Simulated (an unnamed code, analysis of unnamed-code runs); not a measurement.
# Pd_S in monolayer PdS2: energy, spin and levels

Question: what does Pd_S cost in monolayer PdS2, which spin state does it take, and where do its states lie against the vacuum level? Model: a cell of 54 host atoms with 1 S taken out and 1 Pd put in, with vacuum above and below.

Program: the unnamed code. Level of theory: plane-wave PAW DFT, PBEsol; supercells relaxed in a periodic cell with vacuum, the primitive cell and the final single points with the Coulomb interaction cut along the normal. Results are calculated unless marked as measured.

**1. Set-up**

The cell holds 54 atoms: 19 Pd and 35 S. Its edges and angles: a = 16.510 Å, b = 16.207 Å, c = 29.000 Å, α = 90.0°, β = 90.0°, γ = 90.0°. It derives from PdS2 (PdS2 monolayer (from Pbca)), repeated 3×3×1. Vacuum lies along c. Nearest the centre at fractional (0.500, 0.429, 0.522): Pd28 at 0.00 Å, S29 at 2.10 Å, Pd25 at 2.30 Å, Pd20 at 2.31 Å, S39 at 3.16 Å, S21 at 3.16 Å, S30 at 3.34 Å, S24 at 3.34 Å.

Coordinates:

```xyz
54
Lattice="16.5099 0.0000 0.0000 0.0000 16.2067 0.0000 0.0000 0.0000 29.0000" Properties=species:S:1:pos:R:3
Pd    4.8869    2.1231   14.5000
Pd    2.1353    4.8242   14.5000
S     0.0026    5.3946   15.1318
S     2.7542    1.5527   15.1318
S     1.5163    2.6935   13.8682
S     4.2680    4.2538   13.8682
Pd    4.8869    7.5253   14.5000
Pd    2.1353   10.2264   14.5000
S     0.0026   10.7968   15.1318
S     2.7542    6.9549   15.1318
S     1.5163    8.0957   13.8682
S     4.2680    9.6560   13.8682
Pd    4.8869   12.9275   14.5000
Pd    2.1353   15.6286   14.5000
S     0.0026   16.1990   15.1318
S     2.7542   12.3572   15.1318
S     1.5163   13.4979   13.8682
S     4.2680   15.0583   13.8682
Pd   10.3902    2.1231   14.5000
Pd    7.6386    4.8242   14.5000
S     5.5059    5.3946   15.1318
S     8.2575    1.5527   15.1318
S     7.0196    2.6935   13.8682
S     9.7713    4.2538   13.8682
Pd   10.3902    7.5253   14.5000
Pd    7.6386   10.2264   14.5000
S     5.5059   10.7968   15.1318
Pd    8.2575    6.9549   15.1318
S     7.0196    8.0957   13.8682
S     9.7713    9.6560   13.8682
Pd   10.3902   12.9275   14.5000
Pd    7.6386   15.6286   14.5000
S     5.5059   16.1990   15.1318
S     8.2575   12.3572   15.1318
S     7.0196   13.4979   13.8682
S     9.7713   15.0583   13.8682
Pd   15.8935    2.1231   14.5000
Pd   13.1419    4.8242   14.5000
S    11.0092    5.3946   15.1318
S    13.7608    1.5527   15.1318
S    12.5229    2.6935   13.8682
S    15.2746    4.2538   13.8682
Pd   15.8935    7.5253   14.5000
Pd   13.1419   10.2264   14.5000
S    11.0092   10.7968   15.1318
S    13.7608    6.9549   15.1318
S    12.5229    8.0957   13.8682
S    15.2746    9.6560   13.8682
Pd   15.8935   12.9275   14.5000
Pd   13.1419   15.6286   14.5000
S    11.0092   16.1990   15.1318
S    13.7608   12.3572   15.1318
S    12.5229   13.4979   13.8682
S    15.2746   15.0583   13.8682
```

The cell's shortest repeat is 16.2 Å.

**2. The perfect sheet**

One layer is cut from the bulk crystal and relaxed, atoms and in-plane cell, with the Coulomb interaction cut along the normal so that the layer doesn't feel its images.

cell/input.yaml reads:

```yaml
crystal:
  lattice:
    - [5.541, 0.0, 0.0]
    - [0.0, 5.46, 0.0]
    - [0.0, 0.0, 25.12965]
  atoms:
    - { symbol: Pd, position: [0.888, 0.393, 0.5] }
    - { symbol: Pd, position: [0.388, 0.893, 0.5] }
    - { symbol: S, position: [0.0, 1.0, 0.5224764] }
    - { symbol: S, position: [0.5, 0.286, 0.5224764] }
    - { symbol: S, position: [0.276, 0.5, 0.4775236] }
    - { symbol: S, position: [0.776, 0.786, 0.4775236] }
  periodic: [true, true, false]
basis:
  ecutwfc: 420
  xc_grid: 2
hamiltonian:
  xc: pbesol
kpoints:
  mp_grid: { grid: [6, 6, 1] }
scf:
  occupations: { method: fermi_dirac, width: 0.02 }
  max_iter: 100
relax:
  f_tol: 0.005
  max_steps: 60
  cell: {}
output:
  forces: true
checkpoint:
  write: "../cell.run"
  compress: false
  write_wavefunctions: false
  write_every: 100000
```

Command:

```console
> dft run input.yaml --threads 4 --pin off --max-ram 10362MiB --backend cpu --events-out ev --progress --plain --runs-dir out
```

Numbers of over 12 decimals in the logs are rounded to 6 here.

What it wrote:

```text
[... repeated set-up lines and file paths are left out, and long positions are rounded to six places ...]
Engine: dft, aarch64-unknown-linux-gnu
Pseudopotentials: kind: paw
Pseudopotential: Pd, paw, valence charge 18, recommended cutoff 420 eV (normal), Pd.paw
Pseudopotential: S, paw, valence charge 6, recommended cutoff 420 eV (normal), S.paw
Functional definition: PBEsol
  exchange = pbesol_x
  correlation = pbesol_c
Crystal: 6 atoms, lattice volume = 760.269 Å³
Basis set: ecut = 420 eV, 14827 PW (Γ), exchange–correlation on 80×80×360 points (8 copies of the dense FFT grid, shifted against one another)
Bands: 36, of which v1, the nominal top of the filled ones, is band 30 counted from 1 (29 counted from 0)
Symmetry: 4 space group operations
Space group: P21/c (ITA 14), of the structure as read, at distance tolerance 9.1e-5 Å
k-points: 16 of 36
Non-local potential: Pd, projectors of the file, l = 0: 2, l = 1: 2, l = 2: 2, l = 3: 1
Non-local potential: S, projectors of the file, l = 0: 2, l = 1: 2, l = 2: 2
PAW form: soft (Blöchl's): semilocal exchange-correlation on the pseudo side does not see the compensation charge
PAW frozen core: Pd, regenerated for the run's functional, and the local potential with it (the file was generated under x = pbe(κ = 0.804, μ = 0.219515), c = pbe(β = 0.066725))
PAW frozen core: S, regenerated for the run's functional, and the local potential with it (the file was generated under x = pbe(κ = 0.804, μ = 0.219515), c = pbe(β = 0.066725))
PAW one-centre angular grid: Pd, 590 points (default); XC on 64 Gauss nodes
PAW one-centre angular grid: S, 110 points (default); XC on 64 Gauss nodes
Initial density: superposition of atomic densities (neutral atoms: chi_scale 0, normalization atom), corrected by the library's trained network
Initial wavefunctions: pseudopotential atomic-orbital guess
Functional: x = pbesol(κ = 0.804, μ = 0.123457), c = pbesol(β = 0.046)
SCF iter   1: F=—  HF=-17354.544548 eV  |F-HF|=—  |Δ(HF+E_count)|=         —  Δρ=2.70e-3  dr2=4.24e-2  ethr=1.77e-3  ⟨swp⟩=17.1  Hψ=4521  notcnv=0
preconditioner: auto → Resta (q_TF=auto, 1.787 Å⁻¹)  ε∞=2.2  [insulator: Δε(μ)=0.896 eV  Ē_g=8.324 eV  σ=0.020 eV  W_gap=1.00  n_scr=86 (ndim 8)  ℏωp=8.9 eV  f_vac=0.806  D(μ)=0.00/eV (n_scr^D=0)  ε∞_Penn≈2.2  vacuum switching on, ρ_ref=5.0e-3 e/Å³]
SCF iter   2: F=—  HF=-17354.541461 eV  |F-HF|=—  |Δ(HF+E_count)|=   3.09e-3  Δρ=1.48e-3  dr2=1.86e-2  ethr=7.06e-5  ⟨swp⟩=3.3  Hψ=1590  notcnv=0  defer=30
SCF iter   3: F=—  HF=-17354.539432 eV  |F-HF|=—  |Δ(HF+E_count)|=   2.03e-3  Δρ=8.20e-4  dr2=3.94e-3  ethr=3.10e-5  ⟨swp⟩=3.0  Hψ=1150  notcnv=0  defer=30
[...]
relax step   2: F+E_penalty+E_count = -17354.60412907 eV  Δ(F+E_penalty+E_count) = -6.454e-2 eV  max|allowed force component| = 1.542e-1 eV/Å  Δτ_max = 0.0428 Å  P = -0.069 N/m  Ω = 754.172 Å³  energy of the carried Pulay correction = +1.802e-4 eV  fix = [c, alpha, beta]  reactions: c -0.000 N/m; beta -0.000 N/m/rad  (6 SCF iters, dr2 threshold 6.00e-7 eV, accepted)
[...]
relax step   5: F+E_penalty+E_count = -17354.61190503 eV  Δ(F+E_penalty+E_count) = +3.827e-4 eV  max|allowed force component| = 4.635e-3 eV/Å  Δτ_max = 0.0000 Å  P = -0.009 N/m  Ω = 747.106 Å³  fix = [c, alpha, beta]  reactions: c -0.000 N/m; beta -0.000 N/m/rad  stress off target by 1.64e-2 N/m on what of the cell is left free  SCF on the basis re-selected at this cell (its energy is not comparable with the rows above)  (6 SCF iters)
basis re-selected at this cell: Δ(F+E_penalty+E_count) = +3.827e-4 eV, ΔP = +0.000 N/m vs the last step (what re-selecting the basis moved, of the pressure what is left beyond the Pulay correction that the steps carried, after the strain that the cell walked [...]
SCF converged after 6 iterations
Free energy (F): -17354.611905 eV
Harris-Foulkes:  -17354.611905 eV  (|F-HF|=3.64e-12)
Internal energy: -17354.611905 eV  (E = F + TS)
E sigma→0 (E₀):  -17354.611905 eV
Fermi energy:    -4.935660 eV
--- Per-component energies (eV) ---
  E_band       = -1491.125378
  E_kinetic    = 1454.653624
  E_local      = -66501.434382  (includes V_loc(G=0)·N_el)
  E_nonlocal   = 552.475862
  E_hartree    = 32226.318620
  E_xc         = -718.533844
  E_vxc        = -769.973025  (∫ρ·V_xc dr)
  E_paw        = -9706.316159  (= ΣΔE_a)
  E_vpaw       = -679.484999  (= ΣTr[D̂ρ^β])
  E_aug_tail   = 0.000404  (compensation charges beyond the density's cutoff)
  E_ewald      = 25337.371124
  E_core_change = 0.852845  (= ΣΔE_core)
  E_smearing   = -0.000000  (= −TS)
  E_closure    = -0.000000  (closes the sum)
  Σ components = -17354.611905   (vs F -17354.611905, Δ=0.00e0)
--- Forces (eV/Å), atoms counted from 1 ---
  atom   1  Pd     0.00000000     0.00000000     0.00000000
  atom   2  Pd     0.00000000     0.00000000    -0.00000000
  atom   3  S      0.00398199    -0.00406459    -0.00463537
  atom   4  S      0.00398199     0.00406459    -0.00463537
  atom   5  S     -0.00398199    -0.00406459     0.00463537
  atom   6  S     -0.00398199     0.00406459     0.00463537
  max |Σ_I F_I| component: 0.00e0 eV/Å
--- 2D stress c σ (N/m, compression-positive) ---
       -0.001303       0.000000       0.000000
        0.000000      -0.016384      -0.000000
        0.000000      -0.000000      -0.000000
  P = ½ c Tr σ = -0.0088 N/m
--- Relaxed structure (4 steps of the walk, 4 accepted, 1 SCFs on fresh bases) ---
  F+E_penalty+E_count = -17354.61190503 eV   max|allowed force component| = 4.635e-3 eV/Å   (the final SCF, on the basis selected at the relaxed cell)
  cell:  # Å, volume = 747.1059 Å³
    - [5.503295, 0, 0]
    - [0, 5.402228, 0]
    - [0, 0, 25.12965]
  atoms:
    - { symbol: Pd, position: [0.888, 0.393, 0.5] }
    - { symbol: Pd, position: [0.388, 0.893, 0.5] }
    - { symbol: S, position: [0.000467, 0.998581, 0.525143] }
    - { symbol: S, position: [0.500467, 0.287419, 0.525143] }
    - { symbol: S, position: [0.275533, 0.498581, 0.474857] }
    - { symbol: S, position: [0.775533, 0.787419, 0.474857] }
```

Run time: 35 s. Hardware: 4 threads of Arm Neoverse V1, shared host; peak memory 1.3 GiB; 2.2 min of CPU time.

The in-plane vectors went from 5.541 and 5.460 Å, as in the bulk, to 5.503 and 5.402 Å; the layer is 1.26 Å thick between its outer atoms.

**3. Does the sheet stay flat and symmetric?**

The defect-free supercell is relaxed from atoms displaced by 0.08 Å at random. A buckling or a charge-density wave of the sheet itself would otherwise be counted to the defect.

pristine.relax/input.yaml reads:

```yaml
crystal:
  lattice:
    - [16.5098838651, 0.0, 0.0]
    - [0.0, 16.2066852184, 0.0]
    - [0.0, 0.0, 13.0]
  atoms:
    - { symbol: Pd, position: [0.296, 0.131, 0.5] }
    - { symbol: Pd, position: [0.1293333333, 0.2976666667, 0.5] }
    - { symbol: S, position: [0.000155698, 0.3328604544, 0.5486026366] }
    - { symbol: S, position: [0.1668223646, 0.0958062123, 0.5486026366] }
[... 44 atom lines left out ...]
    - { symbol: Pd, position: [0.9626666667, 0.7976666667, 0.5] }
    - { symbol: Pd, position: [0.796, 0.9643333333, 0.5] }
    - { symbol: S, position: [0.6668223646, 0.999527121, 0.5486026366] }
    - { symbol: S, position: [0.8334890313, 0.762472879, 0.5486026366] }
    - { symbol: S, position: [0.7585109687, 0.8328604544, 0.4513973634] }
    - { symbol: S, position: [0.9251776354, 0.9291395456, 0.4513973634] }
basis:
  ecutwfc: 420
  xc_grid: 2
hamiltonian:
  xc: pbesol
kpoints:
  mp_grid: { grid: [1, 1, 1] }
scf:
  occupations: { method: fermi_dirac, width: 0.01 }
  max_iter: 100
output:
  forces: true
relax:
  f_tol: 0.015
  max_steps: 100
  random_displacement: { amplitude: 0.08, seed: 8338 }
```

What it wrote:

```text
[...]
Crystal: 54 atoms, lattice volume = 3478.416 Å³
Basis set: ecut = 420 eV, 67971 PW (Γ), exchange–correlation on 240×240×180 points (8 copies of the dense FFT grid, shifted against one another)
Bands: 324, of which v1, the nominal top of the filled ones, is band 270 counted from 1 (269 counted from 0)
Symmetry: 1 space group operations
k-points: 1
[...]
SCF iter   1: F=—  HF=-156189.709191 eV  |F-HF|=—  |Δ(HF+E_count)|=         —  Δρ=3.60e-3  dr2=3.50e-1  ethr=1.77e-3  ⟨swp⟩=7.0  Hψ=1401  notcnv=0  defer=19
[...]
SCF iter   9: F=-156189.690364 eV  HF=-156189.690364 eV  |F-HF|=8.11e-8  |Δ(HF+E_count)|=   3.52e-7  Δρ=4.72e-6  dr2=9.57e-7  ethr=1.04e-9  ⟨swp⟩=4.0  Hψ=1046  notcnv=0
SCF 1 converged in 9 iterations: F = -156189.690364 eV  dr2 = 9.57e-7
[...]
- { symbol: Pd, position: [0.295585, 0.464463, 0.501943] }
    - { symbol: Pd, position: [0.128905, 0.631204, 0.502210] }
    - { symbol: S, position: [-0.000304, 0.666430, 0.550069] }
    - { symbol: S, position: [0.166425, 0.429113, 0.549853] }
    - { symbol: S, position: [0.091451, 0.499828, 0.453667] }
    - { symbol: S, position: [0.258064, 0.595998, 0.454167] }
    - { symbol: Pd, position: [0.295583, 0.797793, 0.501906] }
    - { symbol: Pd, position: [0.128936, 0.964461, 0.501098] }
[...]
- { symbol: Pd, position: [0.628931, 0.131174, 0.501026] }
    - { symbol: Pd, position: [0.462275, 0.297820, 0.501378] }
[...]
- { symbol: Pd, position: [0.962265, 0.464496, 0.501463] }
    - { symbol: Pd, position: [0.795588, 0.631189, 0.501485] }
[...]
- { symbol: Pd, position: [0.962252, 0.797824, 0.501513] }
    - { symbol: Pd, position: [0.795605, 0.964487, 0.500995] }
    - { symbol: S, position: [0.666477, 0.999726, 0.549159] }
    - { symbol: S, position: [0.833069, 0.762682, 0.549583] }
    - { symbol: S, position: [0.758071, 0.832991, 0.452976] }
    - { symbol: S, position: [0.924740, 0.929182, 0.452899] }
[key lines of the parts left out:]
SCF converged after 8 iterations
Free energy (F): -156191.572699 eV
Fermi energy:    -0.523067 eV
```

Run time: 1.8 min. Hardware: 4 threads; peak memory 3.4 GiB; 7.2 min of CPU time.

At the zone centre alone the symmetric supercell lies within 2 meV an atom of the primitive cell's dense mesh.

It ends 0.005 eV below the symmetric cell, so the symmetric sheet is kept as the host.

**4. Band edges against the vacuum level**

With the interaction cut along the normal, the potential far from the sheet is the zero of energy, so band edges and defect states of different cells share one scale, as long as a cell has no dipole along the normal.

host/input.yaml reads:

```yaml
crystal:
  lattice:
    - [5.5032946217, 0.0, 0.0]
    - [0.0, 5.4022284061, 0.0]
    - [0.0, 0.0, 29.0]
  atoms:
    - { symbol: Pd, position: [0.888, 0.393, 0.5] }
    - { symbol: Pd, position: [0.388, 0.893, 0.5] }
    - { symbol: S, position: [0.0004670939, 0.9985813631, 0.5217873888] }
    - { symbol: S, position: [0.5004670939, 0.2874186369, 0.5217873888] }
    - { symbol: S, position: [0.2755329061, 0.4985813631, 0.4782126112] }
    - { symbol: S, position: [0.7755329061, 0.7874186369, 0.4782126112] }
  periodic: [true, true, false]
basis:
  ecutwfc: 420
  xc_grid: 2
hamiltonian:
  xc: pbesol
kpoints:
  mp_grid: { grid: [3, 3, 1] }
  band_path: { path: [VBM, CBM], npoints: 1 }
scf:
  occupations: { method: fixed }
  max_iter: 100
output:
  forces: true
  eigenvalues: true
  write_potential: true
  volumetric_format: npy
```

What it wrote:

```text
[...]
Crystal: 6 atoms, lattice volume = 862.172 Å³
Basis set: ecut = 420 eV, 16777 PW (Γ), exchange–correlation on 80×80×400 points (8 copies of the dense FFT grid, shifted against one another)
Bands: 36, of which v1, the nominal top of the filled ones, is band 30 counted from 1 (29 counted from 0)
Symmetry: 4 space group operations
[...]
k-points: 4 of 9
[...]
SCF iter   1: F=—  HF=-17354.622138 eV  |F-HF|=—  |Δ(HF+E_count)|=         —  Δρ=2.31e-3  dr2=3.45e-2  ethr=1.77e-3  ⟨swp⟩=7.8  Hψ=806  notcnv=0  defer=16
[...]
SCF iter   8: F=-17354.618581 eV  HF=-17354.618581 eV  |F-HF|=4.24e-9  |Δ(HF+E_count)|=   2.61e-7  Δρ=5.19e-7  dr2=2.19e-9  ethr=1.67e-10  ⟨swp⟩=34.5  Hψ=2040  notcnv=0
SCF 1 converged in 8 iterations: F = -17354.618581 eV  dr2 = 2.19e-9
[...]
NSCF: frozen V_eff on 16 k-points
[...]
SCF converged after 8 iterations
Free energy (F): -17354.618581 eV
[...]
Internal energy: -17354.618581 eV  (E = F + TS)
E sigma→0 (E₀):  -17354.618581 eV
Fermi energy:    -5.574301 eV
[...]
--- Forces (eV/Å), atoms counted from 1 ---
  atom   1  Pd     0.00000000     0.00000000     0.00000000
  atom   2  Pd     0.00000000     0.00000000    -0.00000000
  atom   3  S     -0.01300682    -0.02437780    -0.05996933
  atom   4  S     -0.01300682     0.02437780    -0.05996933
  atom   5  S      0.01300682    -0.02437780     0.05996933
  atom   6  S      0.01300682     0.02437780     0.05996933
  max |Σ_I F_I| component: 1.39e-17 eV/Å
--- Band table (eV) ---
[...]
[... further k-points left out ...]
```

The job ended after 17 s (4 threads; peak memory 1.1 GiB).

The band edges were searched for over the zone, on the density of this mesh. The valence top lies 5.57 eV and the conduction bottom 4.28 eV below the vacuum level: a gap of 1.29 eV.

(Part 1 of 2 ends here.)

[Logs are printed without paths, hosts, clocks, repeated set-up lines and the standing remarks that a program may print on its own settings, such as how far it seeks lower states.]

[Hosts, paths, dates, database ids (printed as entryN), source tags and the programs' standing remarks are cut or masked in the printed files.]

[Maps of the electrostatic potential energy from the unnamed code leave out the sawtooth potential of an applied field or a dipole correction, so their vacuum need not be flat.]
